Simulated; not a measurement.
## linear Au chain under tension and compression

Aim: how do moment and conductance of the linear Au chain follow its length?

The experiment to be reproduced. Gold chains pulled in break junctions under cryogenic vacuum at 4.2 K show an interatomic distance of 2.5 ± 0.2 Å and a conductance peak at 1 G0 (as cited by Thijssen et al., Phys. Rev. Lett. (2006), arXiv:cond-mat/0509376).

Calculated with an electronic-structure code; DFT LDA, plane waves, PAW; relaxation of a chain's period, in the first sound run; inputs show where later runs differ.

This is a report of a sequence of runs, with most program output left out.

## Step 1: The starting structure

The cell holds 1 atom: 1 Au. Cell: a = 7.500 Å, b = 7.500 Å, c = 2.530 Å, α = 90.0°, β = 90.0°, γ = 90.0°. Vacuum lies along a and b. The structure's axis is c.

## Step 2: The relaxed wire

Band widths follow the bond lengths, so the chain is relaxed first. The atoms and the third cell vector are free; the box across stays fixed as vacuum. Moments are seeded so that a magnetic state can form if it lies lower. A Fermi-Dirac smearing is set since the result may be a metal. The pressure printed is a third of the stress's trace over the whole box, vacuum included; only the stress along the axis is relaxed.

input.yaml

```yaml
crystal:
  lattice:
    - [7.5, 0.0, 0.0]
    - [0.0, 7.5, 0.0]
    - [0.0, 0.0, 2.5296]
  atoms:
    - { symbol: Au, position: [0.5, 0.5, 0.0], spin: 0.5 }
magnetization:
  spin_polarized: true
kpoints:
  mp_grid: { grid: [1, 1, 32] }
scf:
  occupations: { method: fermi_dirac, width: 0.05 }
hamiltonian:
  xc: lda
relax:
  cell: { fix: [a, b, alpha, beta, gamma] }
  max_steps: 60
```

Run with:

```console
> dft run input.yaml --threads 4 --pin off --max-ram 8192MiB --backend cpu --events-out ev --progress --plain --runs-dir out
```

Wall time 5.4 s (4 threads of Arm Neoverse V1, shared host); peak memory 0.37 GiB; 20 s of CPU time.

Relaxation path:

```
step  energy less that of the first step (eV)  largest force component (eV/Å)  pressure (GPa)  volume (Å³)
   1                                   0.0000                          0.0000           -0.39       142.29
   2                                  -0.0072                          0.0000           -0.07       140.20
   3                                  -0.0072                          0.0000           -0.05       140.06
  4*                                  -0.0071                          0.0000           -0.05       140.06
```

Relaxation steps marked * repeat the geometry before them on a plane-wave basis chosen anew for their cell, so energy and pressure can jump there.

```
cell as run  before  after  change
      c (Å)   2.530  2.490  -1.6 %
```

The relaxed structure:

```
Au
1.0
     7.50000    0.00000    0.00000
     0.00000    7.50000    0.00000
     0.00000    0.00000    2.48995
Au
1
Direct
  0.50000 0.50000 0.00000
```

Numbers from this step:

```
energy at zero smearing    : -12862.7371 eV
cell length along the wire : 2.490 Å
```

The cell's length comes to 2.490 Å with no moment.

## Step 3: At a set period, period over the relaxed period 0.88, k-mesh 1×1×37

This step: DFT LDA, plane waves, PAW; channels and complex bands of a perfect chain.

The period is set to 0.88 times the relaxed one: shorter bonds widen the bands.

The cell differs from the one that the last finished run ended in (c 2.490 → 2.191 Å).

input.yaml, the sections that differ from step 2:

```yaml
crystal:
  lattice:
    - [7.5, 0.0, 0.0]
    - [0.0, 7.5, 0.0]
    - [0.0, 0.0, 2.1911594734]
  atoms:
    - { symbol: Au, position: [0.5, 0.5, 0.0], spin: 0.5 }
kpoints:
  mp_grid: { grid: [1, 1, 37] }
output:
  transmission:
    e_range: [-2, 2]
    de: 0.035
    kmesh: [1, 1]
    reduced_basis: true
    leads: [[0, 0]]
  stress: true
# magnetization, scf, hamiltonian: as in step 2
# relax: removed
```

Run time: 18 s. Hardware: 4 threads; peak memory 0.4 GiB.

This step gave:

```
energy at zero smearing                                   : -12861.9401 eV
channels at the energy nearest the Fermi level, spin up   : 3
channels at the energy nearest the Fermi level, spin down : 3
conductance of the lead as this run defines it            : 2.990 G₀
band gap                                                  : 0 eV
```

Open channels of the lead against energy, zero at the Fermi level:

```
energy (eV)  spin up  spin down
      -2.00        6          6
      -1.90        6          6
      -1.79        6          6
      -1.69        4          4
      -1.58        4          4
      -1.48        4          4
      -1.37        4          4
      -1.23        4          4
      -1.12        4          4
      -1.02        4          4
      -0.92        4          4
      -0.81        4          4
      -0.70        4          4
      -0.60        4          4
      -0.49        4          4
      -0.39        4          4
      -0.28        3          3
      -0.18        3          3
      -0.07        3          3
      -0.01        3          3
       0.07        3          3
       0.17        1          1
       0.28        1          1
       0.38        1          1
       0.48        1          1
       0.59        1          1
       0.69        1          1
       0.80        1          1
       0.91        1          1
       1.01        1          1
       1.11        1          1
       1.22        1          1
       1.36        1          1
       1.47        1          1
       1.57        1          1
       1.68        1          1
       1.78        1          1
       1.89        1          1
       1.99        1          1
```

At the computed energy nearest the Fermi level there are 3 spin-up and 3 spin-down channels, and the thermal average gives 2.99 G₀.

## Step 4: The chain at a fixed length, period over the relaxed period 0.92, k-mesh 1×1×35

The period is set to 0.92 times the relaxed one: shorter bonds widen the bands.

The cell differs from the one that the last finished run ended in (c 2.191 → 2.291 Å).

Changes to input.yaml since step 3:

```diff
@@ -4,3 +4,3 @@
     - [0.0, 7.5, 0.0]
-    - [0.0, 0.0, 2.1911594734]
+    - [0.0, 0.0, 2.2907576313]
   atoms:
@@ -10,3 +10,3 @@
 kpoints:
-  mp_grid: { grid: [1, 1, 37] }
+  mp_grid: { grid: [1, 1, 35] }
 scf:
```

The job ended after 17 s (4 threads; peak memory 0.41 GiB).

At the computed energy nearest the Fermi level there are 3 spin-up and 3 spin-down channels, and the thermal average gives 2.92 G₀.

Between step 3 and this run (period over the relaxed period 0.92 and k-mesh 1×1×35) the value for the conductance of the lead as this run defines it moves from 2.99 G₀ to 2.92 G₀ (-2 %).

## Step 5: The chain at a fixed length, period over the relaxed period 0.96, k-mesh 1×1×34

The period is set to 0.96 times the relaxed one: shorter bonds widen the bands.

The cell differs from the one that the last finished run ended in (c 2.291 → 2.390 Å).

Changes to input.yaml since step 4:

```diff
@@ -4,3 +4,3 @@
     - [0.0, 7.5, 0.0]
-    - [0.0, 0.0, 2.2907576313]
+    - [0.0, 0.0, 2.3903557892]
   atoms:
@@ -10,3 +10,3 @@
 kpoints:
-  mp_grid: { grid: [1, 1, 35] }
+  mp_grid: { grid: [1, 1, 34] }
 scf:
```

Wall time 17 s (4 threads); peak memory 0.4 GiB.

At the computed energy nearest the Fermi level there are 3 spin-up and 3 spin-down channels, and the thermal average gives 2.79 G₀.

Between step 3 and this run (period over the relaxed period 0.96 and k-mesh 1×1×34) the value for the conductance of the lead as this run defines it moves from 2.99 G₀ to 2.79 G₀ (-7 %).

## Step 6: At a set period, period over the relaxed period 1, k-mesh 1×1×33

The period is set to 1.0 times the relaxed one, as the point of reference.

Changes to input.yaml since step 5:

```diff
@@ -4,3 +4,3 @@
     - [0.0, 7.5, 0.0]
-    - [0.0, 0.0, 2.3903557892]
+    - [0.0, 0.0, 2.4899539471]
   atoms:
@@ -10,3 +10,3 @@
 kpoints:
-  mp_grid: { grid: [1, 1, 34] }
+  mp_grid: { grid: [1, 1, 33] }
 scf:
```

Elapsed: 21 s, on 4 threads; peak memory 0.44 GiB; 74 s of CPU time.

At the computed energy nearest the Fermi level there are 3 spin-up and 3 spin-down channels, and the thermal average gives 2.21 G₀.

Between step 3 and this run (period over the relaxed period 1 and k-mesh 1×1×33) the value for the conductance of the lead as this run defines it moves from 2.99 G₀ to 2.21 G₀ (-26 %).

## Step 7: At a set period, period over the relaxed period 1.04, k-mesh 1×1×31

The period is set to 1.04 times the relaxed one: longer bonds narrow the bands.

The cell differs from the one that the last finished run ended in (c 2.490 → 2.590 Å).

Changes to input.yaml since step 6:

```diff
@@ -4,3 +4,3 @@
     - [0.0, 7.5, 0.0]
-    - [0.0, 0.0, 2.4899539471]
+    - [0.0, 0.0, 2.589552105]
   atoms:
@@ -10,3 +10,3 @@
 kpoints:
-  mp_grid: { grid: [1, 1, 33] }
+  mp_grid: { grid: [1, 1, 31] }
 scf:
```

It took 20 s on 4 threads; peak memory 0.43 GiB.

At the computed energy nearest the Fermi level there are 1 spin-up and 1 spin-down channels, and the thermal average gives 1.49 G₀. The change of length costs 0.041 eV a cell and leaves no moment.

For the conductance of the lead as this run defines it, step 3 gave 2.99 G₀; this run, with period over the relaxed period 1.04 and k-mesh 1×1×31, gives 1.49 G₀ (-50 %).

## Step 8: The chain at a fixed length, period over the relaxed period 1.08, k-mesh 1×1×30

The period is set to 1.08 times the relaxed one: longer bonds narrow the bands.

The cell differs from the one that the last finished run ended in (c 2.590 → 2.689 Å).

Changes to input.yaml since step 7:

```diff
@@ -4,3 +4,3 @@
     - [0.0, 7.5, 0.0]
-    - [0.0, 0.0, 2.589552105]
+    - [0.0, 0.0, 2.6891502628]
   atoms:
@@ -10,3 +10,3 @@
 kpoints:
-  mp_grid: { grid: [1, 1, 31] }
+  mp_grid: { grid: [1, 1, 30] }
 scf:
```

Elapsed: 20 s, on 4 threads; peak memory 0.42 GiB.

At the computed energy nearest the Fermi level there are 1 spin-up and 1 spin-down channels, and the thermal average gives 1.15 G₀. The change of length costs 0.143 eV a cell and leaves no moment.

For the conductance of the lead as this run defines it, step 3 gave 2.99 G₀; this run, with period over the relaxed period 1.08 and k-mesh 1×1×30, gives 1.15 G₀ (-62 %).

## Step 9: The chain at a fixed length, period over the relaxed period 1.13, k-mesh 1×1×29

The period is set to 1.13 times the relaxed one: longer bonds narrow the bands.

The cell differs from the one that the last finished run ended in (c 2.689 → 2.814 Å).

Changes to input.yaml since step 8:

```diff
@@ -4,3 +4,3 @@
     - [0.0, 7.5, 0.0]
-    - [0.0, 0.0, 2.6891502628]
+    - [0.0, 0.0, 2.8136479602]
   atoms:
@@ -10,3 +10,3 @@
 kpoints:
-  mp_grid: { grid: [1, 1, 30] }
+  mp_grid: { grid: [1, 1, 29] }
 scf:
```

Wall time 13 s (4 threads); peak memory 0.39 GiB; 46 s of CPU time.

Table of open channels of the lead by energy, zero at the Fermi level:

```
energy (eV)  spin up  spin down
      -2.00        1          1
      -1.90        3          3
      -1.79        3          3
      -1.69        3          3
      -1.58        3          3
      -1.48        3          3
      -1.37        3          3
      -1.23        3          3
      -1.12        3          3
      -1.02        3          3
      -0.92        5          5
      -0.81        5          5
      -0.70        5          5
      -0.60        4          4
      -0.49        4          4
      -0.39        4          4
      -0.28        4          4
      -0.18        3          3
      -0.07        1          1
      -0.01        1          1
       0.07        1          1
       0.17        1          1
       0.28        1          1
       0.38        1          1
       0.48        1          1
       0.59        1          1
       0.69        1          1
       0.80        1          1
       0.91        1          1
       1.01        1          1
       1.11        1          1
       1.22        1          1
       1.36        1          1
       1.47        1          1
       1.57        1          1
       1.68        1          1
       1.78        1          1
       1.89        1          1
       1.99        1          1
```

At the computed energy nearest the Fermi level there are 1 spin-up and 1 spin-down channels, and the thermal average gives 1.01 G₀. The change of length costs 0.308 eV a cell and leaves no moment.

For the conductance of the lead as this run defines it, step 3 gave 2.99 G₀; this run, with period over the relaxed period 1.13 and k-mesh 1×1×29, gives 1.01 G₀ (-66 %).

## Step 10: At a set period, period over the relaxed period 1.2, k-mesh 1×1×27

The period is set to 1.2 times the relaxed one: longer bonds narrow the bands.

The cell differs from the one that the last finished run ended in (c 2.814 → 2.988 Å).

Changes to input.yaml since step 9:

```diff
@@ -4,3 +4,3 @@
     - [0.0, 7.5, 0.0]
-    - [0.0, 0.0, 2.8136479602]
+    - [0.0, 0.0, 2.9879447365]
   atoms:
@@ -10,3 +10,3 @@
 kpoints:
-  mp_grid: { grid: [1, 1, 29] }
+  mp_grid: { grid: [1, 1, 27] }
 scf:
```

Elapsed: 12 s, on 4 threads; peak memory 0.39 GiB.

At the computed energy nearest the Fermi level there are 1 spin-up and 1 spin-down channels, and the thermal average gives 1.00 G₀. The change of length costs 0.573 eV a cell and leaves no moment.

For the conductance of the lead as this run defines it, step 3 gave 2.99 G₀; this run, with period over the relaxed period 1.2 and k-mesh 1×1×27, gives 1.00 G₀ (-67 %).

## Step 11: At a set period, period over the relaxed period 1.3, k-mesh 1×1×25

The period is set to 1.3 times the relaxed one: longer bonds narrow the bands.

The cell differs from the one that the last finished run ended in (c 2.988 → 3.237 Å).

Changes to input.yaml since step 10:

```diff
@@ -4,3 +4,3 @@
     - [0.0, 7.5, 0.0]
-    - [0.0, 0.0, 2.9879447365]
+    - [0.0, 0.0, 3.2369401312]
   atoms:
@@ -10,3 +10,3 @@
 kpoints:
-  mp_grid: { grid: [1, 1, 27] }
+  mp_grid: { grid: [1, 1, 25] }
 scf:
```

It took 13 s on 4 threads; peak memory 0.39 GiB; 46 s of CPU time.

At the computed energy nearest the Fermi level there are 1 spin-up and 1 spin-down channels, and the thermal average gives 1.000 G₀. The change of length costs 0.944 eV a cell and leaves no moment.

Between step 3 and this run (period over the relaxed period 1.3 and k-mesh 1×1×25) the value for the conductance of the lead as this run defines it moves from 2.99 G₀ to 1.000 G₀ (-67 %).

## Step 12: Comparing the runs

Times are for 4 threads of Arm Neoverse V1, shared host. The runs compared:

```
no.  period over the relaxed period  conductance of the lead as this run defines it (G₀)  energy at zero smearing less the lowest (eV)  time  memory (GiB)
  1                            0.88                                                2.990                                        0.7993  18 s           0.4
  2                            0.92                                                2.920                                        0.2968  17 s          0.41
  3                            0.96                                                2.795                                       0.06557  17 s           0.4
  4                               1                                                2.214                                             0  21 s          0.44
  5                            1.04                                                1.494                                       0.04104  20 s          0.43
  6                            1.08                                                1.148                                        0.1425  20 s          0.42
  7                            1.13                                                1.011                                        0.3079  13 s          0.39
  8                             1.2                                                1.000                                        0.5733  12 s          0.39
  9                             1.3                                               1.0000                                        0.9435  13 s          0.39
```

## Step 13: A varied input

This step: DFT LDA, plane waves, PAW; channels and complex bands of a perfect chain; changed: hamiltonian.hubbard = {"sites": [{"species": "Au", "l": "d", "u_eff": 1.0}], "double_counting": "fll"}.

The input of the run at the relaxed period is made doubtful on purpose.

input.yaml, the sections that differ from step 11:

```yaml
crystal:
  lattice:
    - [7.5, 0.0, 0.0]
    - [0.0, 7.5, 0.0]
    - [0.0, 0.0, 2.4899539471]
  atoms:
    - { symbol: Au, position: [0.5, 0.5, 0.0], spin: 0.5 }
kpoints:
  mp_grid: { grid: [1, 1, 33] }
hamiltonian:
  xc: lda
  hubbard: { sites: [{ species: Au, l: d, u_eff: 1.0 }], double_counting: fll }
# magnetization, scf, output: as in step 11
```

Run time: 0.16 s. Hardware: 4 threads; peak memory 0.08 GiB.

The program refused the input before any cycle.

The program's message: “Error: inconsistent input (output.transmission.reduced_basis, hamiltonian.hubbard): a run with a Hubbard term is solved on all plane waves alone: leave reduced_basis out”

The change that led to it: hamiltonian.hubbard.

## Step 14: Results

| Quantity | Value |
| --- | --- |
| relaxed cell length | 2.490 Å |
| conductance at period × 0.88 | 2.99 G₀ |
| conductance at period × 1.0 | 2.21 G₀ |
| conductance at period × 1.13 | 1.01 G₀ |
| conductance at period × 1.3 | 1.000 G₀ |
| absolute moment at period × 0.88 | 0 μB |
| absolute moment at period × 1.0 | 0 μB |
| absolute moment at period × 1.3 | 0 μB |
| bond length, measured | 2.5 ± 0.2 Å (as cited by Thijssen et al., Phys. Rev. Lett. (2006), arXiv:cond-mat/0509376) |

In words: Against the measured 2.5 ± 0.2 Å: LDA 2.49 (-0.01). The measured chain is short and under tension between tips, while the computed one is endless and at rest. No moment survives at any length. The conductance goes from 2.99 G₀ at the shortest period to 1.000 G₀ at the longest, as band edges move through the Fermi level. Transport is coherent and elastic here: the atoms are frozen, so scattering by vibrations plays no part. Spin-orbit coupling is left out, which matters for the bands of heavy atoms. One term of the program's error estimate for a conductance, of a junction or of the perfect wire, reaches 34 % in this session. Conductances of a perfect chain off the multiples of half a G0 come from band edges within the thermal window; the square box also splits pairs of bands that an isolated chain keeps degenerate, which moves such edges. The lead's cell of one atom keeps the chain straight and evenly spaced; a zigzag or dimerised form may lie lower.

[Logs are printed without paths, hosts, clocks, repeated set-up lines and the standing remarks that a program may print on its own settings, such as how far it seeks lower states.]

[Hosts, paths, dates, database ids (printed as entryN), source tags and the programs' standing remarks are cut or masked in the printed files.]
